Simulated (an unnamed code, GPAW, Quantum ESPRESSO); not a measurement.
# Bands by layer and vacuum level of monolayer Y2CI2, part 3 of 8

How far below the vacuum do the levels of monolayer Y2CI2 lie, and where along the normal do they sit? Spin–orbit coupling is left out of the bands unless a step names it.

unnamed code, Quantum ESPRESSO 7.5 and GPAW 26.7.0; DFT, LDA, plane-wave PAW, default files, scalar-relativistic (the session's first sound run).

So far, gap on the k-mesh (eV): step 2 (the crystal that the slab is cut from) 0.455.

## Step 4: Layer-resolved bands, DOS and potential

The main run: bands along the zone's path, the projected DOS and the planar potential.

input.yaml reads:

```yaml
crystal:
  lattice:
    - [3.7490514835, 3.0e-10, 0.0]
    - [-1.874525742, 3.2467738247, 0.0]
    - [0.0, 0.0, 21.9296945808]
  atoms:
    - { symbol: I, position: [0.6666666667, 0.3333333333, 0.6551299233] }
    - { symbol: "Y", position: [0.3333333333, 0.6666666667, 0.5587117034] }
    - { symbol: C, position: [0.0, 0.0, 0.5] }
    - { symbol: "Y", position: [0.6666666667, 0.3333333333, 0.4412882966] }
    - { symbol: I, position: [0.3333333333, 0.6666666667, 0.3448700767] }
kpoints:
  mp_grid: { grid: [12, 12, 1] }
scf:
  occupations: { method: fermi_dirac, width: 0.02 }
  n_extra_bands: 8
hamiltonian:
  xc: lda
  pseudopotentials: { kind: paw }
output:
  forces: true
  write_potential: true
  volumetric_format: []
  efg: { contact_densities: true }
  dos:
    projected: true
    de: 0.05
    e_range: [-30, 12]
    method: { smearing: { sigma: 0.12, scheme: gaussian } }
  eigenstates:
    kpoints:
      - [0.33333333, 0.33333333, 0.0]
      - [0.31666667, 0.31666667, 0.0]
      - [0.3, 0.3, 0.0]
      - [0.28333333, 0.28333333, 0.0]
      - [0.26666667, 0.26666667, 0.0]
      - [0.25, 0.25, 0.0]
      # [... 40 more points ...]
      - [0.36666667, 0.26666667, 0.0]
      - [0.35, 0.3, 0.0]
    e_range: [-8.0, 6.0]
    unfold:
      supercell_matrix: [[1, 0, 0], [0, 1, 0], [0, 0, 1]]
      layers:
        axis: 3
        edges: [0.162469, 0.437004, 0.437104, 0.562895, 0.562995, 0.837531]
```

Launch:

```bash
$ dft run input.yaml --threads 8 --pin off --max-ram 14336MiB --backend cpu --events-out ev --progress --plain --runs-dir out
```

Numbers of over 12 decimals in the logs are rounded to 6 here.

The program printed:

```text
[...]
Crystal: 5 atoms, lattice volume = 266.935 Å³
Basis set: ecut = 420 eV, 5245 PW (Γ)
Bands: 38, of which v1, the nominal top of the filled ones, is band 30 counted from 1 (29 counted from 0)
Symmetry: 12 space group operations
[...]
k-points: 19 of 144
[...]
SCF iter   1: F=—  HF=-22450.961037 eV  |F-HF|=—  |Δ(HF+E_count)|=         —  Δρ=4.44e-3  dr2=6.02e-2  ethr=1.77e-3  ⟨swp⟩=8.1  Hψ=3609  notcnv=0  defer=1
[...]
SCF iter   8: F=-22450.954457 eV  HF=-22450.954457 eV  |F-HF|=2.95e-8  |Δ(HF+E_count)|=   3.43e-7  Δρ=2.01e-6  dr2=2.35e-8  ethr=1.67e-10  ⟨swp⟩=19.5  Hψ=5735  notcnv=0
SCF 1 converged in 8 iterations: F = -22450.954457 eV  dr2 = 2.35e-8
[...]
NSCF: frozen V_eff on 48 k-points
[...]
SCF converged after 8 iterations
Free energy (F): -22450.954457 eV
[...]
Internal energy: -22450.954402 eV  (E = F + TS)
E sigma→0 (E₀):  -22450.954430 eV
Entropy (-TS):   -0.000055 eV (-0.011 meV/atom)
Fermi energy:    1.852964 eV
[...]
--- Forces (eV/Å), atoms counted from 1 ---
  atom   1  I      0.00000000    -0.00000000     0.11677580
  atom   2  Y      0.00000000     0.00000000     0.07300528
  atom   3  C     -0.00000000     0.00000000     0.00000000
  atom   4  Y     -0.00000000    -0.00000000    -0.07300528
  atom   5  I      0.00000000     0.00000000    -0.11677580
  max |Σ_I F_I| component: 1.39e-17 eV/Å
[...]
atom   1  I  V_zz =   +10.664041   η = 0.0000   by run symmetry: allowed
            electrostatic potential = -8882.213570 V   contact ρ = 1597653.491169 e/Å³
  atom   2  Y  V_zz =    +0.809505   η = 0.0000   by run symmetry: allowed
            electrostatic potential = -5708.084229 V   contact ρ = 441927.445760 e/Å³
  atom   3  C  V_zz =    +0.274870   η = 0.0000   by run symmetry: allowed
            electrostatic potential = -410.436165 V   contact ρ = 853.161721 e/Å³
  atom   4  Y  V_zz =    +0.809505   η = 0.0000   by run symmetry: allowed
            electrostatic potential = -5708.084229 V   contact ρ = 441927.445760 e/Å³
  atom   5  I  V_zz =   +10.664041   η = 0.0000   by run symmetry: allowed
            electrostatic potential = -8882.213570 V   contact ρ = 1597653.491169 e/Å³
--- Band table (eV; the first three rows and the last of 19) ---
  k-point 0: bands = [... 26 lower, 0.9923, 0.9923, 1.7566, 1.7566, 4.0174, 4.0174, 4.2170, 5.3447, ... 4 higher]
  k-point 1: bands = [... 26 lower, 0.6837, 0.9168, 1.3145, 1.6258, 3.8124, 4.1654, 4.3001, 5.4582, ... 4 higher]
  k-point 2: bands = [... 26 lower, 0.5498, 0.7133, 0.7358, 1.3782, 3.2897, 4.4633, 4.5367, 5.2436, ... 4 higher]
  k-point 18: bands = [... 26 lower, -1.0120, 0.3447, 0.3447, 1.1039, 4.1678, 4.6106, 4.6106, 5.6257, ... 4 higher]
```

It took 9 s on 8 threads of Arm Neoverse N1, shared host; peak memory 0.96 GiB.

Numbers from this step:

| Item | Value |
| --- | --- |
| free energy | -22450.9545 eV |
| Fermi energy | 1.853 eV |
| gap on the k-mesh | 0.2012 eV |
| share of occupied states in no projected shell | 0.0043 of the occupied states in the window |
| ionisation potential, upper face | 5.106 eV |
| upper vacuum level less the lowest empty level (Kohn–Sham affinity) | 4.904 eV |
| ionisation potential, lower face | 5.106 eV |

A(k,E), total over k along the path and E. Zero: valence-band maximum.

Ten even steps from '0' (0.0 eV⁻¹) to '9' (6.7 eV⁻¹), each cell a mean:
```
124421443479897432124323333221
110012222332323233553432333211
400000002200000134222000000234
342001221245664420000000000002
003311001321112200000000000020
000022221000000021000000001100
000000000000000001210000021000
000000000001210000001222200000
000000000234244222111222000000
223344444444444532223322454222
444323478786668678865310001344
000003312310001320022467741000
110241013000000022000000034111
358743430000000002423445545953
541016644222222234662000000045
445440000222222210014200001344
000000000000000000000344444100
000000000000000000000000000000
000000000000000000000000000000
000000000000000000000000000000
000000000000000000000000000000
000000000000000000000000000000
```
Columns: k along the path (Å⁻¹) from 0 to 2.64; rows upwards: E (eV) from -7.60 to 4.32.

A(k,E), top over k along the path and E. Zero: valence-band maximum.

Ten even steps from '0' (0.00 eV⁻¹) to '9' (3.11 eV⁻¹), each cell a mean:
```
113310222256564221112222222111
010001111111111122332321222100
100000001100000012111000000111
221000111123332210000000000001
001110000110001100000000000010
000001110000000010000000000000
000000000000000000100000010000
000000000000100000000111100000
000000000122222110000000000000
000011112344444321110000110000
000101255453335445543200000000
000003301310000320012355530000
110241013000000022000000034111
358742430000000002422445445953
541016643222222234552000000045
445440000122122110014200001344
000000000000000000000344444100
000000000000000000000000000000
000000000000000000000000000000
000000000000000000000000000000
000000000000000000000000000000
000000000000000000000000000000
```
Columns: k along the path (Å⁻¹) from 0 to 2.64; rows upwards: E (eV) from -7.60 to 4.32.

A(k,E), middle over k along the path and E. Zero: valence-band maximum.

Ten even steps from '0' (0.00 eV⁻¹) to '9' (2.72 eV⁻¹), each cell a mean:
```
014421553478897432124322333211
020012222333333223553321233320
610000002200000135322000000247
452011222357875420000000000013
014421112442123300000000000120
000133431000000032000000001100
000000000000000001320000021000
000000000001210000012332300000
000000001233234233223454100000
346798876420002443445545898543
997655667778888687854410012799
000000000110001100011144532100
000000000000000000000000000000
011111000000000000000111111110
000001111000000011110000000000
000000000111111100000000000000
000000000000000000000000000000
000000000000000000000000000000
000000000000000000000000000000
000000000000000000000000000000
000000000000000000000000000000
000000000000000000000000000000
```
Columns: k along the path (Å⁻¹) from 0 to 2.64; rows upwards: E (eV) from -7.60 to 4.32.

Peaks of A(k,E) at the labelled points: for each region the eleven nearest the zero at most, each over 6 % of that point's highest, and the highest may be left out; weight and spread sum the levels within three half widths or 0.3 eV, so near peaks share levels. Peaks of the spectral function, the first 40 of 85 rows:

```tsv
point	weight on	E (eV)	A (1/eV)	weight near the peak	rms spread of levels (eV)
K	total	-3.86	14.74	4	0.05
K	total	-3.78	15.24	4	0.05
K	total	-2.76	12.69	2	0
K	total	-1.4	12.45	2	0
K	total	-0.64	6.239	1	0
K	total	2.42	6.484	1	0
K	total	2.86	12.82	2	0
K	total	3.88	6.308	1	0
K	top	-3.86	7.082	1.908	0.05
K	top	-3.78	7.216	1.908	0.05
K	top	-2.76	5.896	0.931	0
K	top	-1.4	1.019	0.162	0
K	top	-0.64	0.69	0.11	0
K	top	2.42	2.022	0.315	0
K	top	2.86	2.223	0.344	0
K	top	3.88	2.347	0.374	0
K	middle	-3.76	0.814	0.183	0.049
K	middle	-2.76	0.894	0.138	0
K	middle	-1.4	10.41	1.676	0
K	middle	-0.64	4.853	0.779	0
K	middle	2.42	2.435	0.368	0
K	middle	2.86	8.354	1.309	0
K	middle	3.88	1.612	0.253	0
Γ	total	-4.2	6.338	1	0
Γ	total	-3.4	6.385	1	0
Γ	total	-1.52	13.35	3	0.055
Γ	total	-1.42	8.538	3	0.055
Γ	total	-0.76	12.89	2	0
Γ	total	0	12.76	2	0
Γ	total	2.26	13.03	3	0.094
Γ	total	2.46	7.147	3	0.094
Γ	total	3.6	6.413	1	0
Γ	total	3.96	6.731	1	0
Γ	total	4.32	12.84	2	0
Γ	top	-4.2	2.456	0.387	0
Γ	top	-3.4	2.938	0.461	0
Γ	top	-1.52	3.089	0.688	0.055
Γ	top	-1.42	1.966	0.688	0.055
Γ	top	-0.76	6.147	0.959	0
Γ	top	0	4.125	0.646	0
```

The DOS has structure finer than the step of the table below, so its rows give means over 2 eV, whole bins alone (the curve runs from -23.7 to 4.02 eV). Peaks (eV: height): total -21.4: 26.1, -12.5: 7.26, -2.9: 6.19, -0.8: 7.01; I 5p -4.2: 3.21, -3.5: 4.01, -2.9: 4.90, -1.6: 3.22; Y 4d -1.5: 1.75, -0.8: 2.09, 2.3: 1.97, 2.7: 2.08; C 2p -0.8: 3.74; I 5s -12.5: 6.63.

* holds the states left over by the projection beside any projected weight of its own. Table of DOS by E, zero at the valence-band maximum; means over each step; 7 of 9 lines; values in states/eV/cell:

```tsv
E (eV)	total	I 5p	Y 4d	C 2p	I 5s	C 2s	Y 5s
-22	6.00	0.0282	0.0386	0.0485	0.0124	0.0170	0.0235
-20	0.00195	5.3e-6	5.3e-6	6.2e-6	0	0	3.2e-6
-18	0	0	0	0	0	0	0
-16	0	0	0	0	0	0	0
-14	0.354	0.00291	0.00765	2.3e-4	0.303	2.7e-5	0.0356
-12	1.65	0.0118	0.0910	4.4e-4	1.48	4.0e-5	0.0449
-10	0	0	0	0	0	0	0
-8	1.00	0.00443	0.208	0.00124	0.00819	0.619	0.122
-6	7.7e-4	5.8e-4	1.2e-4	2.0e-5	0	0	4.9e-5
-4	3.08	2.34	0.387	0.0979	0.0384	0.0191	0.156
-2	4.33	2.47	0.867	0.788	0.0231	0.0128	0.0802
0	1.94	0.330	0.734	0.805	0.00344	6.0e-4	0.0147
2	1.51	0.143	1.21	0.0713	0.00295	0.00310	0.0113
```

Simulated valence spectra by photon energy, shown to 13 eV, since a deeper line would dwarf them at some energies; the 100 % can be that line's tail at the edge; this run's widths, added to any smearing of the DOS itself: Gaussian 0.6 eV, Lorentzian 0.05 eV plus 0.03 an eV of depth. Intensity against binding energy, zero at the valence-band maximum; values in % of the maximum within 13 eV:

```tsv
binding energy (eV)	21.2 eV	40.8 eV	1486.7 eV	8047.8 eV
-1.0	0.639	0.667	0.821	0.532
-0.5	1.50	1.48	1.55	0.989
0.0	9.43	9.59	7.53	4.72
0.5	54.5	57.4	29.1	14.7
1.0	99.2	99.7	59.0	30.8
1.5	86.4	78.7	79.8	51.0
2.0	47.2	37.8	65.3	46.7
2.5	37.5	27.6	64.2	48.1
3.0	57.5	42.5	98.8	74.4
3.5	48.6	36.6	83.0	62.6
4.0	36.0	26.6	62.5	47.1
4.5	24.7	18.0	43.6	32.9
5.0	6.86	5.18	12.2	9.11
5.5	1.52	1.39	2.97	2.14
6.0	0.877	1.01	1.88	1.27
6.5	0.843	1.18	1.78	1.09
7.0	1.65	2.58	2.73	1.26
7.5	8.19	13.1	10.5	3.10
8.0	14.2	24.2	19.1	5.81
8.5	4.64	8.97	7.94	3.25
9.0	0.986	2.01	2.60	1.57
9.5	0.429	0.969	1.98	1.54
10.0	0.267	0.741	2.13	1.90
10.5	0.191	0.699	2.70	2.67
11.0	0.147	0.789	4.06	4.40
11.5	-	1.21	8.51	10.0
12.0	-	3.47	31.4	39.0
12.5	-	7.84	76.4	96.1
```

Maxima picked by a test of local sharpness, so broad peaks and shoulders can be missing; peaks within 0.45 eV of a curve's cut are left out. Valence peaks, by row:

```tsv
photon energy (eV)	binding energy (eV)	height (% of the maximum within 13 eV)	main shell	its share (%)
21.2	7.904	14.9	Y 4d	74.35
21.2	3.104	58.33	I 5p	66.2
21.2	1.054	100	Y 4d	45.13
40.8	21.5	185.4	Y 4p	98.43
40.8	12.6	8.105	I 5s	62.11
40.8	7.904	24.91	C 2s	72.78
40.8	3.104	43.3	I 5p	66.49
40.8	1.004	100	C 2p	63.76
1487	21.5	483.8	Y 4p	99.5
1487	12.6	79.46	I 5s	94.47
1487	7.954	19.48	C 2s	55.97
1487	3.104	100	I 5p	87.28
1487	1.554	80.62	I 5p	76.25
8048	21.5	240.7	Y 4p	99.3
8048	12.6	100	I 5s	98.17
8048	8.004	5.844	C 2s	38.41
8048	3.104	75.36	I 5p	93.05
8048	1.654	53.38	I 5p	94.95
```

The planar mean, electrostatic potential oscillates, so the rows of the table below give means over windows of 1.9 Å about each position, cut where the curve ends. Its maxima inside the range that stand out by 2 % of the span (Å: eV): 7.5: -2.23, 8.6: -1.56, 10.5: -4.25, 11.4: -4.25, 13.3: -1.56, 14.5: -2.23. Its minima: 7.2: -2.64, 8.0: -3.43, 9.6: -11.1, 11.0: -5.27, 12.3: -11.1, 13.9: -3.43, 14.8: -2.64.

From the valence-band maximum. Planar mean, electrostatic potential against z; means over each step:

```tsv
z (Å)	planar mean, electrostatic potential (eV)
0.95	5.11
2.85	5.11
4.75	5.06
6.65	0.911
8.55	-4.17
10.45	-6.69
12.35	-7.23
14.25	-2.41
16.15	4.16
18.05	5.10
19.95	5.11
```

The intensity has structure finer than the step of the table below, so its rows give means over 1 eV, whole bins alone (the curve runs from -23.7 to 1.42 eV). Peaks (eV: height): Y L-beta2 -1.2: 99.9; C K -1.0: 99.9; C K, E along x -1.1: 91.0; C K, E along y -1.1: 91.0; C K, E along z -0.9: 124.

Shapes are the site's partial DOS without matrix elements, which overweights lines from ligand s bands. Intensity against emission energy less the core level's binding energy, zero at the valence-band maximum; means over each step; values in % of the unpolarised maximum:

```tsv
emission energy less the core level's binding energy (eV)	Y L-beta2	C K	C K, E along x	C K, E along y	C K, E along z
-23	1.58	0.378	0.428	0.428	0.277
-22	2.78	1.82	2.03	2.03	1.40
-21	2.65	1.45	1.51	1.51	1.34
-20	1.59	0.273	0.281	0.281	0.257
-19	1.15	0.0936	0.0983	0.0983	0.0842
-18	1.08	0.0529	0.0556	0.0556	0.0474
-17	1.21	0.0378	0.0395	0.0395	0.0344
-16	1.54	0.0315	0.0326	0.0326	0.0294
-15	2.29	0.0297	0.0299	0.0299	0.0292
-14	4.30	0.0359	0.0308	0.0308	0.0462
-13	8.05	0.0616	0.0423	0.0423	0.100
-12	7.95	0.0480	0.0437	0.0437	0.0566
-11	5.47	0.0405	0.0407	0.0407	0.0402
-10	6.11	0.0482	0.0494	0.0494	0.0459
-9	11.5	0.0753	0.0842	0.0842	0.0575
-8	19.8	0.149	0.185	0.185	0.0773
-7	15.9	0.126	0.133	0.133	0.113
-6	13.8	0.196	0.192	0.192	0.206
-5	23.6	0.902	0.758	0.758	1.19
-4	42.9	4.27	3.45	3.45	5.91
-3	60.1	6.50	7.07	7.07	5.35
-2	81.6	27.6	33.8	33.8	15.3
-1	93.8	87.4	82.0	82.0	98.3
0	50.5	23.0	22.2	22.2	24.6
```

Sums over each group's atoms; left-over states aren't shared out by site. Site centres, by row:

```tsv
group	element	shell	occupied states	centre of occupied part (eV)	centre up to the window's top (eV)
layer 1	I	5s	1.869	-12.39	-12.24
layer 1	I	5p	5.162	-2.893	-2.574
layer 2	Y	5s	0.476	-6.893	-5.723
layer 2	Y	4p	5.83	-21.52	-21.52
layer 2	Y	4d	2.042	-3.406	0.06398
layer 3	C	2s	1.337	-8.069	-7.823
layer 3	C	2p	3.448	-1.788	-1.235
inner group	Y	5s	0.476	-6.893	-5.723
inner group	Y	4p	5.83	-21.52	-21.52
inner group	Y	4d	2.042	-3.406	0.06398
other layers	I	5s	1.869	-12.39	-12.24
other layers	I	5p	5.162	-2.893	-2.574
```

Window up to 4.0 eV. Shell moments, by row:

```tsv
element	shell	occupied states an atom	centre of occupied part (eV)	rms width of occupied part (eV)	centre up to the window's top (eV)	rms width up to the window's top (eV)
I	5s	1.869	-12.39	1.962	-12.24	2.471
I	5p	5.162	-2.893	1.854	-2.574	2.234
Y	5s	0.476	-6.893	5.095	-5.723	5.809
Y	4p	5.83	-21.52	0.2005	-21.52	0.2005
Y	5p*	0.2273	-3.884	3.688	0.5884	4.248
Y	4d	2.042	-3.406	3.925	0.06398	4.041
C	2s	1.337	-8.069	2.461	-7.823	2.954
C	2p	3.448	-1.788	3.461	-1.235	3.611
```

Recipe: projected DOS times atomic cross section and asymmetry factor (unpolarised light, 45° from the beam), occupied states only, Fermi edge at 77 K, a Lorentzian width of 0.05 eV growing by 0.03 eV per eV of binding energy, and a resolution of 0.6 eV. Each atom is damped by exp[−depth/(λ cos θ)], θ = 0° from the normal, λ from the universal curve. Curves are cut 10 eV under the photon energy, above any shell that the free atom's threshold puts out of reach, or at the lower edge of the window: 11.2 eV at 21.2 eV, 23.7 eV at 40.8 eV, 23.7 eV at 1486.7 eV and 23.7 eV at 8047.8 eV. A star in tables and legends marks shells that hold the states left over by the projection (0.4 % of the filled ones), a stand-in for orbitals that the files don't project on. Matrix elements of the solid and inelastic losses aren't modelled, nor non-dipole terms, which matter above 3 keV.

Share of each shell in the spectrum's area (%), by photon energy:

```tsv
shell	21.2 eV	40.8 eV	1486.7 eV	8047.8 eV
I 5s	0.0	1.3	9.2	19.5
I 5p	40.4	15.0	20.9	27.2
Y 4p	0.0	52.4	63.5	51.3
Y 4d	38.4	11.1	4.7	0.7
C 2s	1.5	3.8	1.1	0.4
C 2p	19.7	16.2	0.1	0.0
```

Regions along c: top from 12.3 to 18.4 Å, middle from 9.6 to 12.3 Å. The top region's edge passes close to a layer, so the weights are only a guide.

States with weight above 0.08 nearest the zero at K of the zone, within the window kept, -7.9 to 4.3 eV (levels that the program groups as degenerate share a row):

```tsv
E (eV)	weight, total	weight, top	weight, middle
-7.77	1.00	0.03	0.93
-3.88	1.00	0.48	0.04
-3.86	1.00	0.48	0.03
-3.77	2.00	0.94	0.12
-2.77	2.00	0.93	0.14
-1.41	2.00	0.16	1.68
-0.65	1.00	0.11	0.78
2.41	1.00	0.32	0.37
2.85	2.00	0.34	1.31
3.87	1.00	0.37	0.25
```

States with weight above 0.08 nearest the zero at Γ of the zone, within the window kept, -7.9 to 4.3 eV (levels that the program groups as degenerate share a row):

```tsv
E (eV)	weight, total	weight, top	weight, middle
-4.21	1.00	0.39	0.23
-3.41	1.00	0.46	0.08
-1.53	2.00	0.46	1.08
-1.42	1.00	0.23	0.55
-0.76	2.00	0.96	0.08
0.00	2.00	0.65	0.71
2.26	2.00	0.42	1.15
2.46	1.00	0.31	0.38
3.59	1.00	0.26	0.47
3.96	1.00	0.29	0.36
```

States with weight above 0.08 nearest the zero at M of the zone, within the window kept, -7.9 to 4.3 eV (levels that the program groups as degenerate share a row):

```tsv
E (eV)	weight, total	weight, top	weight, middle
-3.04	1.00	0.41	0.19
-2.82	1.00	0.46	0.07
-1.92	1.00	0.41	0.17
-1.75	1.00	0.17	0.66
-1.71	1.00	0.49	0.03
-0.75	1.00	0.11	0.77
-0.47	1.00	0.14	0.72
0.20	1.00	0.23	0.55
3.53	1.00	0.35	0.30
3.98	1.00	0.38	0.24
```

The largest force component on a free atom is 0.117 eV/Å. The relaxation held a dispersion term that this run leaves out, so the two needn't agree; the term doesn't enter the levels.

[end of part 3 of 8]

[Logs are printed without paths, hosts, clocks, repeated set-up lines and the standing remarks that a program may print on its own settings, such as how far it seeks lower states.]

[Hosts, paths, dates, database ids (printed as entryN), source tags and the programs' standing remarks are cut or masked in the printed files.]

[Maps of the electrostatic potential energy from the unnamed code leave out the sawtooth potential of an applied field or a dipole correction, so their vacuum need not be flat; work functions include it.]
